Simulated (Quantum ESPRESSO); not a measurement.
## Collinear magnetic orders of Ni3Sn2S2 with Quantum ESPRESSO

Wanted: the moments of Ni3Sn2S2 and the energy of each order that was tried.

Method: PBEsol; plane waves with GBRV 1.5 PBEsol potentials, no spin-orbit coupling, in Quantum ESPRESSO 7.5.

### 1. The structure

It takes space group R-3m (No. 166, trigonal). The conventional cell has a = 5.459 Å, b = 5.459 Å, c = 13.169 Å, α = 90.00°, β = 90.00°, γ = 120.00°. Nearest to Ni lie 2 S at 2.22 Å. Nearest to Sn lie 6 Ni at 2.70 Å and 6 S at 3.22 Å. Sn has 6 Ni at 2.73 Å and 2 S at 2.83 Å nearest. S has 3 Ni at 2.22 Å and 4 Sn at 2.83 to 3.22 Å nearest. Farther neighbours and most contacts between anions are not listed.

The cell comes from the Crystallography Open Database.

### 2. Run 1 (ferro +++)

The signs are those of the starting moments on the seeded atoms, the atoms that are given a moment.

File pw.in:

```
&CONTROL
  calculation = 'scf'
  prefix = 'pwscf'
  outdir = './tmp'
  pseudo_dir = './pseudo'
  disk_io = 'nowf'
/
&SYSTEM
  ibrav = 0
  celldm(1) = 8
  nat = 7
  ntyp = 3
  ecutwfc = 40
  ecutrho = 280
  nbnd = 61
  occupations = 'smearing'
  smearing = 'fd'
  degauss = 0.00734986
  nspin = 2
  starting_magnetization(1) = 0.0556
  starting_magnetization(2) = 0
  starting_magnetization(3) = 0
/
&ELECTRONS
  conv_thr = 1.4d-08
  electron_maxstep = 150
  mixing_beta = 0.3
/
ATOMIC_SPECIES
Ni     58.6934 ni_pbesol_v1.4.uspp.F.UPF
Sn    118.7100 sn_pbesol_v1.4.uspp.F.UPF
S      32.0600 s_pbesol_v1.4.uspp.F.UPF
CELL_PARAMETERS alat
   0.6448038326665    0.3722776663536    1.0368775865059
  -0.6448038326665    0.3722776663536    1.0368775865059
   0.0000000000000   -0.7445553327309    1.0368775865059
ATOMIC_POSITIONS crystal
Ni      0.0000000000    0.5000000000    0.5000000000
Ni      0.5000000000    0.0000000000    0.5000000000
Ni      0.5000000000    0.5000000000    0.0000000000
Sn      0.5000000000    0.5000000000    0.5000000000
Sn      0.0000000000    0.0000000000    0.0000000000
S       0.2150000000    0.2150000000    0.2150000000
S       0.7850000000    0.7850000000    0.7850000000
K_POINTS automatic
8 8 8 0 0 0
```

Run with:

```bash
> OMP_NUM_THREADS=1 mpirun -n 4 pw.x -nk 4 -in pw.in > pw.out
```

The log of the run:

```text
Program PWSCF v.7.5 starts

     Message from routine setup:
     using ibrav=0 with symmetry is DISCOURAGED, use correct ibrav instead

     K-points division:     npool     =       4
     Subspace diagonalization in iterative solution of the eigenvalue problem:

     G-vector sticks info
     --------------------
     sticks:   dense  smooth     PW     G-vecs:    dense   smooth      PW
     Sum        2033    1155    353                60567    26127    4369

     Using Slab Decomposition

     bravais-lattice index     =            0
     lattice parameter (alat)  =       8.0000  a.u.
     unit-cell volume          =     764.6158 (a.u.)^3
     number of atoms/cell      =            7
     number of atomic types    =            3
     number of electrons       =        94.00
     number of Kohn-Sham states=           61
     kinetic-energy cutoff     =      40.0000  Ry
     charge density cutoff     =     280.0000  Ry
     scf convergence threshold =      1.4E-08
     mixing beta               =       0.3000
     number of iterations used =            8  plain     mixing
     Exchange-correlation= SLA  PW   PSX  PSC
                           (   1   4  10   8   0   0   0)

     celldm(1)=   8.000000  celldm(2)=   0.000000  celldm(3)=   0.000000
     celldm(4)=   0.000000  celldm(5)=   0.000000  celldm(6)=   0.000000

     crystal axes: (cart. coord. in units of alat)
               a(1) = (   0.644804   0.372278   1.036878 )
               a(2) = (  -0.644804   0.372278   1.036878 )
               a(3) = (   0.000000  -0.744555   1.036878 )

     reciprocal axes: (cart. coord. in units 2 pi/alat)
               b(1) = (  0.775430  0.447695  0.321478 )
               b(2) = ( -0.775430  0.447695  0.321478 )
               b(3) = (  0.000000 -0.895389  0.321478 )

     PseudoPot. # 1 for Ni read from file:
     ni_pbesol_v1.4.uspp.F.UPF
     Pseudo is Ultrasoft + core correction, Zval = 18.0
     Generated by new atomic code, or converted to UPF format
     Using radial grid of  865 points,  6 beta functions with:
                l(1) =   0
                l(2) =   0
                l(3) =   1
                l(4) =   1
                l(5) =   2
                l(6) =   2
     Q(r) pseudized with 10 coefficients,  rinner =    0.980   0.980   0.980
                                                       0.980   0.980

     PseudoPot. # 2 for Sn read from file:
     sn_pbesol_v1.4.uspp.F.UPF
     Pseudo is Ultrasoft + core correction, Zval = 14.0
     Generated by new atomic code, or converted to UPF format
     Using radial grid of  891 points,  6 beta functions with:
                l(1) =   0
                l(2) =   0
                l(3) =   1
                l(4) =   1
                l(5) =   2
                l(6) =   2
     Q(r) pseudized with  8 coefficients,  rinner =    1.350   1.350   1.350
                                                       1.350   1.350

     PseudoPot. # 3 for S  read from file:
     s_pbesol_v1.4.uspp.F.UPF
     Pseudo is Ultrasoft + core correction, Zval =  6.0
     Generated by new atomic code, or converted to UPF format
     Using radial grid of  907 points,  6 beta functions with:
                l(1) =   0
                l(2) =   0
                l(3) =   1
                l(4) =   1
                l(5) =   2
                l(6) =   2
     Q(r) pseudized with  8 coefficients,  rinner =    1.300   1.300   1.300
                                                       1.300   1.300

     atomic species   valence    mass     pseudopotential
     Ni               18.00    58.69340     Ni( 1.00)
     Sn               14.00   118.71000     Sn( 1.00)
     S                 6.00    32.06000     S ( 1.00)

     Starting magnetic structure
     atomic species   magnetization
     Ni              0.056
     Sn              0.000
     S               0.000

     12 Sym. Ops., with inversion, found

   Cartesian axes

     site n.     atom                  positions (alat units)
         1        Ni     tau(   1) = (  -0.3224019  -0.1861388   1.0368776  )
         2        Ni     tau(   2) = (   0.3224019  -0.1861388   1.0368776  )
         3        Ni     tau(   3) = (   0.0000000   0.3722777   1.0368776  )
         4        Sn     tau(   4) = (   0.0000000  -0.0000000   1.5553164  )
         5        Sn     tau(   5) = (   0.0000000   0.0000000   0.0000000  )
         6        S      tau(   6) = (   0.0000000  -0.0000000   0.6687860  )
         7        S      tau(   7) = (  -0.0000000  -0.0000000   2.4418467  )

     number of k points=    65  Fermi-Dirac smearing, width (Ry)=  0.0073
                       cart. coord. in units 2pi/alat
        k(    1) = (   0.0000000   0.0000000   0.0000000), wk =   0.0019531
        k(    2) = (   0.0000000  -0.1119236   0.0401848), wk =   0.0117188
        k(    3) = (   0.0000000  -0.2238473   0.0803695), wk =   0.0117188
        k(    4) = (   0.0000000  -0.3357709   0.1205543), wk =   0.0117188
        k(    5) = (   0.0000000   0.4476945  -0.1607390), wk =   0.0058594
        [... 60 further k-points ...]

     Dense  grid:    60567 G-vectors     FFT dimensions: (  60,  60,  60)

     Smooth grid:    26127 G-vectors     FFT dimensions: (  45,  45,  45)

     Check: negative core charge=   -0.000007
     Generating pointlists ...
     new r_m :   0.2160 (alat units)  1.7276 (a.u.) for type    1
     new r_m :   0.2633 (alat units)  2.1062 (a.u.) for type    2
     new r_m :   0.2160 (alat units)  1.7276 (a.u.) for type    3

     Initial potential from superposition of free atoms

     starting charge      85.9998, renormalised to      94.0000
     Starting wfcs are   65 randomized atomic wfcs

     Self-consistent Calculation

     iteration #  1     ecut=    40.00 Ry     beta= 0.30
     Davidson diagonalization with overlap
     ethr =  1.00E-02,  avg # of iterations =  7.6

     total energy              =   -1345.76038006 Ry
     estimated scf accuracy    <     152.61602527 Ry

     total magnetization       =     0.39 Bohr mag/cell
     absolute magnetization    =     0.46 Bohr mag/cell

     iteration #  2     ecut=    40.00 Ry     beta= 0.30
     Davidson diagonalization with overlap
     ethr =  1.00E-02,  avg # of iterations =  3.4

     total energy              =   -1394.08224288 Ry
     estimated scf accuracy    <      70.47687937 Ry

     total magnetization       =     0.14 Bohr mag/cell
     absolute magnetization    =     0.16 Bohr mag/cell

     iteration #  3     ecut=    40.00 Ry     beta= 0.30
     Davidson diagonalization with overlap
     ethr =  1.00E-02,  avg # of iterations =  2.0

     total energy              =   -1392.30847094 Ry
     estimated scf accuracy    <      14.44448779 Ry

     total magnetization       =     0.10 Bohr mag/cell
     absolute magnetization    =     0.18 Bohr mag/cell

     [... further iterations left out ...]

     iteration # 14     ecut=    40.00 Ry     beta= 0.30
     Davidson diagonalization with overlap
     ethr =  6.28E-08,  avg # of iterations =  1.1

     total energy              =   -1395.32148139 Ry
     estimated scf accuracy    <       0.00000085 Ry

     total magnetization       =     0.00 Bohr mag/cell
     absolute magnetization    =     0.01 Bohr mag/cell

     iteration # 15     ecut=    40.00 Ry     beta= 0.30
     Davidson diagonalization with overlap
     ethr =  9.00E-10,  avg # of iterations =  4.5

     total energy              =   -1395.32148194 Ry
     estimated scf accuracy    <       0.00000073 Ry

     total magnetization       =     0.00 Bohr mag/cell
     absolute magnetization    =     0.00 Bohr mag/cell

     iteration # 16     ecut=    40.00 Ry     beta= 0.30
     Davidson diagonalization with overlap
     ethr =  7.74E-10,  avg # of iterations =  2.0

     total energy              =   -1395.32148215 Ry
     estimated scf accuracy    <       0.00000004 Ry

     total magnetization       =     0.00 Bohr mag/cell
     absolute magnetization    =     0.00 Bohr mag/cell

     iteration # 17     ecut=    40.00 Ry     beta= 0.30
     Davidson diagonalization with overlap
     ethr =  4.72E-11,  avg # of iterations =  2.4

     Magnetic moment per site  (integrated on atomic sphere of radius R)
     atom   1 (R=0.216)  charge= 16.1271  magn=  0.0001
     atom   2 (R=0.216)  charge= 16.1271  magn=  0.0001
     atom   3 (R=0.216)  charge= 16.1271  magn=  0.0001
     atom   4 (R=0.263)  charge= 11.4013  magn=  0.0000
     atom   5 (R=0.263)  charge= 11.4129  magn= -0.0000
     atom   6 (R=0.216)  charge=  3.5475  magn=  0.0000
     atom   7 (R=0.216)  charge=  3.5475  magn=  0.0000

     End of self-consistent calculation

     Number of k-points >= 100: set verbosity='high' to print the bands.

     the Fermi energy is    13.0774 ev

!    total energy              =   -1395.32148222 Ry
     estimated scf accuracy    <          5.5E-09 Ry
     smearing contrib. (-TS)   =      -0.00919269 Ry
     internal energy E=F+TS    =   -1395.31228953 Ry

     The total energy is F=E-TS. E is the sum of the following terms:
     one-electron contribution =    -952.89312088 Ry
     hartree contribution      =     532.79790261 Ry
     xc contribution           =    -207.78589413 Ry
     ewald contribution        =    -767.43117712 Ry

     total magnetization       =     0.00 Bohr mag/cell
     absolute magnetization    =     0.00 Bohr mag/cell

     convergence has been achieved in  17 iterations

=------------------------------------------------------------------------------=
   JOB DONE.
=------------------------------------------------------------------------------=
```

Wall time 5.5 min (4 MPI ranks of Arm Neoverse V1, shared host); peak memory 0.91 GiB.

Spin moment in the atom's sphere by atom:

```tsv
atom	spin moment in the atom's sphere (μB)
Ni1	0.0001
Ni2	0.0001
Ni3	0.0001
Sn4	0.0000
Sn5	0.0000
S6	0.0000
S7	0.0000
```

This step gave:

| Item | Value |
| --- | --- |
| smearing term TS | 0.1251 eV |
| magnetization | 0 μB |
| absolute magnetization | 0 μB |
| final state | non-magnetic |

[end of part 1 of 2]

[Logs and program files are shortened in this print: banners, set-up blocks, solver, clock and traceback lines can be left out without a mark of their own.]

[Logs are printed without paths, hosts, clocks, repeated set-up lines and the standing remarks that a program may print on its own settings, such as how far it seeks lower states.]

[Hosts, paths, dates, database ids (printed as entryN), source tags and the programs' standing remarks are cut or masked in the printed files.]

[Where a cell is said to come from a database of computed structures, the database is the Materials Project.]
